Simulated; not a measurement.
# Lu_Sr-I_O (+1) in a 54-atom cell of SrO (Fm-3m), part 2 of 2

How does the lattice of SrO (Fm-3m) respond to Lu_Sr-I_O at charge +1, and which states lie at the filling edge? The model is a cell of 54 host atoms with 1 Sr and 1 O taken out and 1 Lu and 1 I put in.

Plane-wave PAW DFT, r2SCAN; relaxation and single points of a defect supercell at fixed charge in a uniform background.

So far: Starting point; Geometry, r2SCAN.

### 3. Single point on the relaxed structure

Level of this step: plane-wave PAW DFT, r2SCAN; single point of a charged defect supercell on the structure relaxed with r2SCAN; PAW set soft_1.

Defect states can disperse in a cell of this size, so the energy is taken again at a 2×2×2 shifted mesh, on the relaxed structure. This run also reports how far each state near the gap is spread, and the spin density at the nuclei.

The sampling is now a 2×2×2 shifted mesh.

File qp1_M1.point/input.yaml:

```yaml
crystal:
  checkpoint: "../qp1_M1.relax.run"
  host: checkpoint
total_charge: 1
basis:
  ecutwfc: 500
  xc_grid: 2
hamiltonian:
  xc: r2scan
  pseudopotentials: { kind: paw, paw: { folder: soft_1 } }
kpoints:
  mp_grid: { grid: [2, 2, 2], shift: [0.5, 0.5, 0.5] }
magnetization:
  spin_polarized: true
  initial_magnetization: 1
  spin_locking: { lock_magnetization: hard }
scf:
  occupations: { method: fermi_dirac, width: 0.01 }
  max_iter: 60
output:
  forces: true
  eigenvalues: true
  charged_corrections:
    epsilon: 3.86
    static_epsilon: 21.43
    defect_position: [0.416667, 0.583333, 0.583333]
  eigenstates: { localisation: true }
  populations: true
  efg: {}
checkpoint:
  read: "../qp1_M1.relax.run"
  write: "../qp1_M1.point.run"
  compress: false
  write_wavefunctions: false
  write_every: 100000
```

On the command line:

```
> dft run input.yaml --threads 4 --pin off --max-ram 15073MiB --backend cpu --events-out ev --progress --plain --runs-dir out
```

Numbers of over 12 decimals in the logs are rounded to 6 here.

The program printed:

```text
[...]
crystal.checkpoint: the structure is that of <dir>, a `relax` run, at its step 8: its result, under r2scan at a charge of 1 e; 54 atoms read, 0 with a starting moment; crystal.structure_sha256 for this input is
Lu: projections on atomic orbitals take those of the free atom [Kr 4d10] 4f14 5s2 5p6 5d1 6s2, of charge +0.00 (hamiltonian.pseudopotentials.projection_atoms); the dataset's partial waves leave at most 4.6e-5 of an orbital's norm unspanned inside its sphere
Sr, I, Lu: output.efg is read without spin–orbit coupling, which moves field gradients at and beside such atoms by some per cent and up to a factor of two; PAW files take it under magnetization.noncollinear and magnetization.spin_orbit
[...]
Crystal: 54 atoms, lattice volume = 927.516 Å³
Basis set: ecut = 500 eV, 23505 PW (Γ), exchange–correlation on 160×160×160 points (8 copies of the dense FFT grid, shifted against one another)
Bands: 283, of which v1, the nominal top of the filled ones, is band 229 counted from 1 (228 counted from 0)
Symmetry: 1 space group operations
[...]
k-points: 4 of 8 (time reversal used)
[...]
Stability of the state it starts from, as read at its close in the collinear treatment: not read, because the mixer in use, unlike msr1, does not test its closes by its own steps (another_mixer); its run was given moments
Starting moments: Σ|m| = 1 μB on 54 of 54 sites; this step starts from the density that it was given
[...]
SCF iter  10: F=-129586.425640 eV  HF=-129586.425640 eV  |F-HF|=1.54e-9  |Δ(HF+E_count)|=   1.34e-8  Δρ=6.45e-7 (↑6.45e-7 ↓6.42e-7)  dr2=7.67e-9  dr2_τ=1.72e-10  dr2_m=7.31e-11  M=1.000 μB ∫|m|=1.126 μB  ethr=1.09e-11  ⟨swp⟩=4.1  Hψ=6686  notcnv=0
SCF 1 converged in 10 iterations: F = -129586.425640 eV  dr2 = 7.67e-9
[...]
this state was not tested for a lower state beside it, because the mixer in use, unlike msr1, does not test its closes by its own steps (another_mixer; see scf.mixing.algorithm and scf.lower_state_search)
SCF converged after 10 iterations
Magnetization: 1.0000 μB (229.0000 up, 228.0000 down)
Absolute magnetization: 1.1219 μB (∫|ρ↑−ρ↓|, with the PAW one-centre terms)
[...]
Per-site moments (μB) at R_I (Å): [(0.0088394, 1.056023), (-0.0018696, 0.977572), (0.0080858, 1.065522), [... 51 left out ...]
Free energy (F): -129586.425640 eV
[...]
Internal energy: -129586.424467 eV  (E = F + TS)
E sigma→0 (E₀):  -129586.425053 eV
Entropy (-TS):   -0.001173 eV (-0.022 meV/atom)
Fermi energy:    12.007256 (↑ 12.093802, ↓ 9.967018) eV
[...]
--- Forces (eV/Å), atoms counted from 1 ---
  atom   1  Sr    -0.00576175    -0.01554340    -0.01993095
  atom   2  O     -0.01496787    -0.00602791     0.00430661
  [... 8 atoms left out ...]
  atom  11  Sr    -0.00261474    -0.04634300     0.06165523
  [... 3 atoms left out ...]
  atom  15  Sr    -0.00856912     0.05807410    -0.03830372
  [... 11 atoms left out ...]
  atom  27  Lu    -0.03727787    -0.00655705    -0.01773558
  [... 1 atom left out ...]
  atom  29  Sr    -0.00445976    -0.05087349     0.05573967
  atom  30  O      0.00691739     0.04332876    -0.02256669
  [... 2 atoms left out ...]
  atom  33  Sr     0.00228460     0.04868511    -0.05475085
  atom  34  O      0.00134808    -0.01830763     0.04681622
  [... 1 atom left out ...]
  atom  36  I      0.00189629    -0.00246745    -0.00404873
  [... 11 atoms left out ...]
  atom  48  O      0.01485888     0.02322962    -0.03104268
  [... 3 atoms left out ...]
  atom  52  O      0.01420221    -0.03428891     0.03319852
  [... 2 atoms left out ...]
  max |Σ_I F_I| component: 9.63e-3 eV/Å
--- PAW observables at the nuclei: V_zz in 10²¹ V/m², potentials from the cell's mean, atoms counted from 1 ---
  [... 20 lines on atoms farther from the defect left out ...]
  atom  11  Sr V_zz =    -5.674224   η = 0.8065   by run symmetry: allowed
            electrostatic potential = -5511.682820 V   contact ρ = 414136.642132 e/Å³   contact ρ_s (e/Å³): all electrons -0.066200, valence -0.075805
  [... 6 lines on atoms farther from the defect left out ...]
  atom  15  Sr V_zz =    -5.669272   η = 0.8009   by run symmetry: allowed
[...]
atom  27  Lu V_zz =    +1.025409   η = 0.5076   by run symmetry: allowed
[...]
atom  29  Sr V_zz =    -5.657071   η = 0.8235   by run symmetry: allowed
[...]
atom  30  O  V_zz =    +1.965833   η = 0.3911   by run symmetry: allowed
[...]
atom  33  Sr V_zz =    -5.689835   η = 0.8154   by run symmetry: allowed
[...]
atom  34  O  V_zz =    +1.956837   η = 0.3950   by run symmetry: allowed
[...]
atom  36  I  V_zz =    +6.955514   η = 0.0661   by run symmetry: allowed
[...]
atom  48  O  V_zz =    +1.943559   η = 0.3900   by run symmetry: allowed
[...]
atom  52  O  V_zz =    +1.926661   η = 0.3877   by run symmetry: allowed
[...]
--- Charged-cell corrections in eV (Makov–Payne, q = +1.000 e, ε = 3.860 of the electrons, 21.430 with the ions) ---
[...]
E_corr1          = +0.552417  (monopole, q²α_M/2εL)
  F Makov-Payne    = n/a  (the rows are of the electrons' constant alone; dft place-levels tells what screens the charge)
[...]
--- Band table (eV; the first three rows and the last of 8) ---
[...]
[... further k-points left out ...]
--- Löwdin populations: 54 sites ---
  site symbol       q [e]    m [muB]
     0     Sr      8.3274     0.0010
     1      O      7.3707    -0.0025
  [... 8 atoms left out ...]
    10     Sr      8.3225     0.0018
  [... 3 atoms left out ...]
    14     Sr      8.3224     0.0017
  [... 11 atoms left out ...]
    26     Lu     24.3422     0.0568
  [... 1 atom left out ...]
    28     Sr      8.3226     0.0019
    29      O      7.1886    -0.0005
  [... 2 atoms left out ...]
    32     Sr      8.3226     0.0019
    33      O      7.1882    -0.0004
  [... 1 atom left out ...]
    35      I     17.3780    -0.0016
  [... 11 atoms left out ...]
    47      O      7.1876    -0.0009
  [... 3 atoms left out ...]
    51      O      7.1864    -0.0009
  [... 2 atoms left out ...]
  spilling = 0.018186 (of n_electrons = 457.000000)
```

Wall time 4.5 min (4 threads of Arm Neoverse V2, shared host); peak memory 6.9 GiB; 18 min of CPU time.

The column dr2 measures how far the density is from self-consistency, as an energy; F and HF (Harris–Foulkes) agree once it is small.

Under r2SCAN at a 2×2×2 shifted mesh the largest force component on this structure is 0.06 eV/Å.

From eigenstates.tsv, first k-point; energies on the run's zero. The participation number counts the atoms that a state is spread over, of 54; bands count from 0.

```tsv
spin	band	energy (eV)	occupation	participation	largest share on	share
down	222	7.867	1.00	19.5	O28	0.11
down	223	7.896	1.00	13.0	O10	0.14
down	224	7.898	1.00	18.0	O42	0.11
down	225	7.909	1.00	13.1	O28	0.13
down	226	7.978	1.00	13.8	O10	0.12
down	227	7.992	1.00	17.7	O28	0.09
down	228	12.122	0.00	47.8	Sr33	0.03
down	229	12.162	0.00	47.1	Sr13	0.03
down	230	12.264	0.00	44.4	I36	0.05
down	231	12.583	0.00	45.6	I36	0.04
down	232	12.592	0.00	46.8	Sr29	0.04
up	223	7.895	1.00	12.9	O10	0.14
up	224	7.898	1.00	18.1	O42	0.11
up	225	7.909	1.00	13.2	O28	0.13
up	226	7.979	1.00	13.9	O10	0.12
up	227	7.993	1.00	17.7	O28	0.09
up	228	12.067	0.94	47.7	Sr33	0.03
up	229	12.121	0.06	46.9	Sr13	0.03
up	230	12.222	0.00	44.1	I36	0.05
up	231	12.537	0.00	46.7	Sr33	0.04
up	232	12.543	0.00	45.5	I36	0.04
up	233	12.793	0.00	50.6	Sr49	0.03
```

Valence electrons by atom (Löwdin), nearest atoms first, with the excess over far atoms of the same element, which can also hold differences between inequivalent host sites (the log counts sites from 0):

```tsv
atom	distance from the centre (Å)	electrons	excess
I36	1.23	17.378	-
Lu27	1.60	24.342	-
O52	2.68	7.186	-0.184
O48	2.68	7.188	-0.183
O30	2.69	7.189	-0.182
O34	2.69	7.188	-0.182
Sr29	3.18	8.323	-0.005
Sr33	3.18	8.323	-0.005
```

The atoms' spheres hold 0.22 of the 1 μB, none over 0.02 μB.

Isotropic hyperfine couplings from the contact spin densities (Fermi contact term with core polarisation, no dipolar part), the largest:

```tsv
atom	isotope	distance from the centre (Å)	contact spin density (e/Å³)	A (MHz)
I36	127I	1.23	-0.344	-45.9
Lu27	175Lu	1.60	-0.152	-11.5
Sr17	87Sr	4.16	-0.0901	2.6
Sr5	87Sr	5.32	-0.0825	2.4
Sr13	87Sr	5.32	-0.0818	2.4
Sr41	87Sr	5.31	-0.0818	2.4
Sr49	87Sr	5.32	-0.0815	2.3
Sr29	87Sr	3.18	-0.0739	2.1
Sr33	87Sr	3.18	-0.0736	2.1
Sr15	87Sr	3.19	-0.0665	1.9
```

From the caveats of place-levels on the r2SCAN run of this state at a 2×2×2 shifted mesh, each cut to its opening words:

- charge +1 (1 μB): how wide its charge is, is not read beside other atoms or cores, and a band state would take no correction
- charge +1 (1 μB): its alignment with the host at atomic sites is doubtful: the cell is too small to show whether the defect's potential has decayed: take a larger one
- charge +1 (1 μB): the far atoms show a dipole or second moment of the defect's charge, for which the correction takes or leaves out 4.174 eV: further moments aren't read, and [...]
- charge +1 (1 μB): its moments are held at its close (magnetization.spin_locking), by a field of 0.073 eV a Bohr magneton, and its energy and levels are of the state that this [...]
- charge +1 (1 μB): flagged: stability check not made

### 4. Results

| Property | Result |
| --- | --- |
| charge | +1 |
| total moment | 1.00 μB, locked in the input |
| energy gained in the first finished relaxation of this state as set up | 6.97 eV, from the randomly displaced start |
| largest displacement from the ideal sites | 0.32 Å |
| atoms nearest to the centre | I 1.23, Lu 1.60, O 2.68, O 2.68, O 2.69, O 2.69 Å |
| states at the filling edge | highest filled above lowest empty |

At charge +1 the cell relaxes by 6.97 eV from its start (a figure that depends in part on that start) in its first finished relaxation; after the last one (r2SCAN) atoms stand up to 0.32 Å from the ideal sites. place-levels (r2SCAN) holds charge +1 at 1 μB, and puts (+2/+1) at 3.66 eV and (+1/0) at 3.81 eV (no change of the lowest state) above the valence top, with a gap of 3.80 eV. The energy fell by 6.970 eV from the randomly displaced start; against the sites as typed, Sr11 ends farthest off, by 0.32 Å, once the mean shift is taken out. Against a neutral run at the same places, place-levels reads the difference in charge as wide (3.96 Å where it is widest against the cell, wide from 1.55 Å); the carrier so read can be that of either run. Under r2SCAN at a 2×2×2 shifted mesh, the highest filled level lies above the lowest empty one, over k-points or spin channels, under a smearing of 0.01 eV. Under r2SCAN the spin or a carrier reads as spread out; as far as it is, those hyperfine couplings shrink as the cell grows and aren't those of a centre alone. Limits: r2SCAN makes the gap too small and tends to spread out bound carriers; spin–orbit coupling, which can matter with heavy atoms, is left out.

[Logs are printed without paths, hosts, clocks, repeated set-up lines and the standing remarks that a program may print on its own settings, such as how far it seeks lower states.]

[Hosts, paths, dates, database ids (printed as entryN), source tags and the programs' standing remarks are cut or masked in the printed files.]

[A defect's name tells the site on which it was built; relaxed atoms can leave that site.]

[For some hosts the program warned that the k-mesh of the response run may be too coarse for force constants and the static dielectric constant; such warnings are not shown here.]
